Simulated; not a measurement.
MoO2F2 sheet (Amm2):

```
CELL_PARAMETERS angstrom
4.00437 0.00175 0.00000
-0.01505 4.00434 0.00000
0.00000 0.00000 18.56000
ATOMIC_POSITIONS crystal
Mo 0.01691 0.98309 0.50000
F 0.92384 0.07616 0.40418
F 0.92384 0.07616 0.59582
O 0.44469 0.03227 0.50000
O 0.96773 0.55531 0.50000
```

Task: How large are the leading components of χ(2) far below the gap, by density functional theory with PBE, without spin-orbit coupling?

Result: By program:

| component | unnamed code, PBE, with local fields (nm·pm/V) |
| --- | --- |
| xxx | 15.3 |
| xzz | 0.2 |
| yyy | 15.3 |
| yzz | 0.2 |

Sizes are given without sign. The space group Amm2 has no centre of inversion. A semilocal gap that is too small makes χ(2) too large.

Note: cells built here by substitution need not match a known phase.

Wall times of the underlying runs (PBE, MoO2F2, 5 atoms, k-mesh 7×7×1, cutoff 420 eV), all on 4 threads of AMD EPYC 9R45 (Zen 5), shared host:

| run | wall time |
| --- | --- |
| cell relaxation | 15 s |
| SCF and bands | 2.7 s |
| dielectric response | 81 s |

[Logs are printed without paths, hosts, clocks, repeated set-up lines and the standing remarks that a program may print on its own settings, such as how far it seeks lower states.]
